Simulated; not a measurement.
# Screening in ZrSiO4 (I4_1/a), part 2 of 2

How strongly does ZrSiO4 (I4_1/a) screen? Routes: perturbation theory, a sum over states and the RPA step of G0W0.

Linear response on LDA, plane waves, PAW. Known limits of the many-body steps: not at the basis limit; no spin-orbit coupling.

So far. Step 2 (Response to a homogeneous field): One over ε∞ averages 0.22, near the quarter of exact exchange in PBE0. Step 3 (Independent-particle spectrum): The sum gives ε∞ = 4.80 and 4.68 without local fields.

### Step 3. Independent-particle spectrum (continued)

Level of this step: independent-particle optics on LDA, plane waves, PAW; PAW set soft_1.

Independent particles, no local fields, Gaussian width 0.2 eV. Table of loss function by photon energy; read off at these points:

| photon energy (eV) | xx=yy | zz |
| --- | --- | --- |
| 3.50 | 0 | 0 |
| 4.00 | 5.0e-4 | 7.9e-6 |
| 4.50 | 0.0374 | 0.0132 |
| 5.00 | 0.0552 | 0.0240 |
| 5.50 | 0.0271 | 0.0174 |
| 6.00 | 0.0655 | 0.0377 |
| 6.50 | 0.0695 | 0.0415 |
| 7.00 | 0.0859 | 0.0830 |
| 7.50 | 0.0962 | 0.111 |
| 8.00 | 0.109 | 0.145 |
| 8.50 | 0.105 | 0.128 |
| 9.00 | 0.123 | 0.134 |
| 9.50 | 0.185 | 0.160 |
| 10.00 | 0.205 | 0.224 |
| 10.50 | 0.274 | 0.331 |
| 11.00 | 0.329 | 0.327 |
| 11.50 | 0.286 | 0.286 |
| 12.00 | 0.321 | 0.255 |
| 12.50 | 0.323 | 0.288 |
| 13.00 | 0.306 | 0.450 |
| 13.50 | 0.315 | 0.532 |
| 14.00 | 0.309 | 0.542 |
| 14.50 | 0.395 | 0.410 |
| 15.00 | 0.482 | 0.476 |
| 15.50 | 0.517 | 0.536 |
| 16.00 | 0.509 | 0.443 |
| 16.50 | 0.500 | 0.385 |
| 17.00 | 0.478 | 0.403 |
| 17.50 | 0.630 | 0.479 |
| 18.00 | 0.593 | 0.437 |
| 18.50 | 0.643 | 0.435 |
| 19.00 | 0.615 | 0.473 |
| 19.40 | 0.702 | 0.579 |
| 19.50 | 0.691 | 0.592 |
| 20.00 | 0.637 | 0.593 |
| 20.50 | 0.512 | 0.538 |
| 21.00 | 0.506 | 0.546 |
| 21.50 | 0.598 | 0.631 |
| 22.00 | 0.580 | 0.573 |
| 22.50 | 0.610 | 0.676 |
| 23.00 | 0.640 | 0.744 |
| 23.50 | 0.698 | 0.809 |
| 24.00 | 0.857 | 0.903 |
| 24.50 | 1.05 | 1.22 |
| 25.00 | 1.30 | 1.29 |

### Step 4. RPA screening from the G0W0 run

Now the one-shot GW correction: screening in the RPA, then the self-energy of the levels asked for. This step takes PAW set soft_1 files.

This step: G0W0 on LDA, plane waves, PAW; PAW set soft_1.

input.yaml reads:

```yaml
crystal:
  lattice:
    - [-2.367, 2.367, 5.255]
    - [2.367, -2.367, 5.255]
    - [2.367, 2.367, -5.255]
  atoms:
    - { symbol: Zr, position: [0.5, 0.5, 0.0] }
    - { symbol: Zr, position: [0.25, 0.75, 0.5] }
    - { symbol: Si, position: [0.0, 0.0, 0.0] }
    - { symbol: Si, position: [0.75, 0.25, 0.5] }
    - { symbol: O, position: [0.2361083214, 0.3372749284, 0.418082144] }
    - { symbol: O, position: [0.0872749284, 0.1691927844, 0.601166607] }
    - { symbol: O, position: [0.9191927844, 0.8180261774, 0.581917856] }
    - { symbol: O, position: [0.5680261774, 0.4861083214, 0.398833393] }
    - { symbol: O, position: [0.5138916786, 0.9127250716, 0.081917856] }
    - { symbol: O, position: [0.6627250716, 0.0808072156, 0.898833393] }
    - { symbol: O, position: [0.8308072156, 0.4319738226, 0.918082144] }
    - { symbol: O, position: [0.1819738226, 0.7638916786, 0.101166607] }
kpoints:
  mp_grid: { grid: [4, 4, 4] }
hamiltonian:
  xc: lda
  pseudopotentials: { kind: paw, paw: { folder: soft_1 }, xc_functional: pbe }
scf:
  occupations: { method: fixed }
gw:
  n_empty_bands: 645
  ecut_chi: 180.0
  qp_bands: [v4, c4]
  qp_kpoints: band_edges
  screening: { model: contour_deformation }
```

Command:

```console
> dft run input.yaml --threads 3 --pin off --max-ram 92160MiB --backend cuda --events-out ev --progress --plain --runs-dir out --devices 1 --max-vram 13GiB
```

Numbers of over 12 decimals in the logs are rounded to 6 here.

What it wrote:

```text
GPUs: using 1 of 1 available (devices: 1).
[...]
GPU FFT provider: cuFFT
GPU libraries: cuBLAS 13.8.2, cuFFT 12.4.0, cuSOLVER 12.3.4
Crystal: 12 atoms, lattice volume = 117.769 Å³
Basis set: ecut = 420 eV, 2273 PW (Γ)
Bands: 52, of which v1, the nominal top of the filled ones, is band 40 counted from 1 (39 counted from 0)
Symmetry: 8 space group operations
[...]
k-points: 14 of 64
[...]
0    44     15.6502   -12.4244    -5.3497   -19.1456  0.7932    17.0451    17.0215  root
[...]
13    41     14.2739   -11.3737    -5.5764   -18.3245  0.7955    15.6723    15.6483  root
    13    42     14.2739   -11.3737    -5.5764   -18.3245  0.7955    15.6723    15.6483  root
    13    43     15.5236   -12.7292    -5.4971   -19.6351  0.7910    16.9578    16.9323  root
    13    44     15.5236   -12.7292    -5.4971   -19.6351  0.7910    16.9578    16.9323  root
[key lines of the parts left out:]
SCF converged after 8 iterations
Free energy (F): -13832.932732 eV
Fermi energy:    9.749358 eV
```

Wall time 68 s (1 × NVIDIA H100 80GB HBM3 (shared by 6 runs) with 3 threads of AMD EPYC 7R13 (Zen 3), shared host); peak memory 2.4 GiB; 2.1 min of CPU time.

Numbers from this step:

| Property | Result |
| --- | --- |
| bands summed | 685 |
| RPA ε∞ on this mesh (eigenvalues) | 4.391, 4.454, 4.454 |
| plane waves in the screening matrix | 631 |
| G0W0 gap on the mesh | 6.351 eV |
| k of the valence top | 0, 0, 0 |
| k of the conduction bottom | 0, 0.25, -0.5 |
| starting gap on the mesh | 4.231 eV |
| least direct G0W0 gap on the computed points | 6.445 eV |

The gap on the mesh goes from 4.23 eV to 6.35 eV, a correction of +2.12 eV. Between the two edge states, bare exchange in place of the xc potential would open the gap by 12.05 eV, and correlation takes back 9.93 eV.

Mean over the mesh in bins of 0.25 1/Å. The static inverse dielectric function, diagonal by length of q+G:

| length of q+G (Å⁻¹) | static inverse dielectric function, diagonal |
| --- | --- |
| 0.35 | 0.245 |
| 0.54 | 0.273 |
| 0.78 | 0.315 |
| 1.27 | 0.423 |
| 1.50 | 0.475 |
| 1.76 | 0.533 |
| 2.01 | 0.586 |
| 2.50 | 0.678 |
| 2.75 | 0.718 |
| 3.01 | 0.755 |
| 3.26 | 0.786 |
| 3.76 | 0.835 |
| 4.01 | 0.854 |
| 4.26 | 0.871 |
| 4.50 | 0.886 |
| 5.01 | 0.912 |
| 5.25 | 0.924 |
| 5.50 | 0.935 |
| 5.75 | 0.944 |
| 6.25 | 0.961 |
| 6.50 | 0.967 |
| 6.75 | 0.973 |

### Step 5. The values together

Times are wall times on 1 × NVIDIA H100 80GB HBM3 (shared by 6 runs) with 3 threads of AMD EPYC 7R13 (Zen 3), shared host, good to a factor of about two.

| method | mesh | ε∞, low | middle | high | mean | time |
| --- | --- | --- | --- | --- | --- | --- |
| perturbation theory (local fields and xc kernel) | 6×6×6 | 4.53 | 4.60 | 4.60 | 4.57 | 67 s |
| sum over states (no local fields) | 8×8×8 | 4.68 | 4.80 | 4.80 | 4.76 | 84 s |
| RPA with local fields, on the GW mesh | 4×4×4 | 4.39 | 4.45 | 4.45 | 4.43 | 68 s |

### Step 6. Outcome

| Item | Value |
| --- | --- |
| perturbation theory (local fields and xc kernel) | 4.53, 4.60, 4.60 |
| sum over states (no local fields) | 4.68, 4.80, 4.80 |
| RPA with local fields, on the GW mesh | 4.39, 4.45, 4.45 |

**Reading.** Mean Born effective charge: Zr1 5.07, Si3 3.99, O5 -2.26 e. The most distinct maxima of the ε₂ (xx=yy) lie at 4.6 and 8.9 eV, the highest at 8.9 eV. The loss function (xx=yy) has a distinct peak at 19.4 eV. The sum without local fields gives 4.76 in the mean against 4.57 by perturbation theory; local fields lower ε∞ and the xc kernel gives part of it back, though the sum also carries the error of its own mesh. The RPA values on the 4×4×4 mesh average 0.97 times those of perturbation theory (means 4.43 and 4.57). Without the xc kernel RPA should lie a little lower, as the mean does. LDA usually puts the gap too low, which tends to raise ε∞. Ions are clamped, so the lattice part of the static constant is not in these numbers.

[Paths, hosts, dates, memory and timing lines, banners, echoed tables and standing remarks are left out of the program output.]

[Logs are printed without paths, hosts, clocks, repeated set-up lines and the standing remarks that a program may print on its own settings, such as how far it seeks lower states.]

[Runs of the session that timed out or met a known fault of the program may be left out.]

[Cells called generated may have been cut or substituted from an entry of the Crystallography Open Database or the Materials Project.]

[Hosts, paths, dates, database ids (printed as entryN), source tags and the programs' standing remarks are cut or masked in the printed files.]
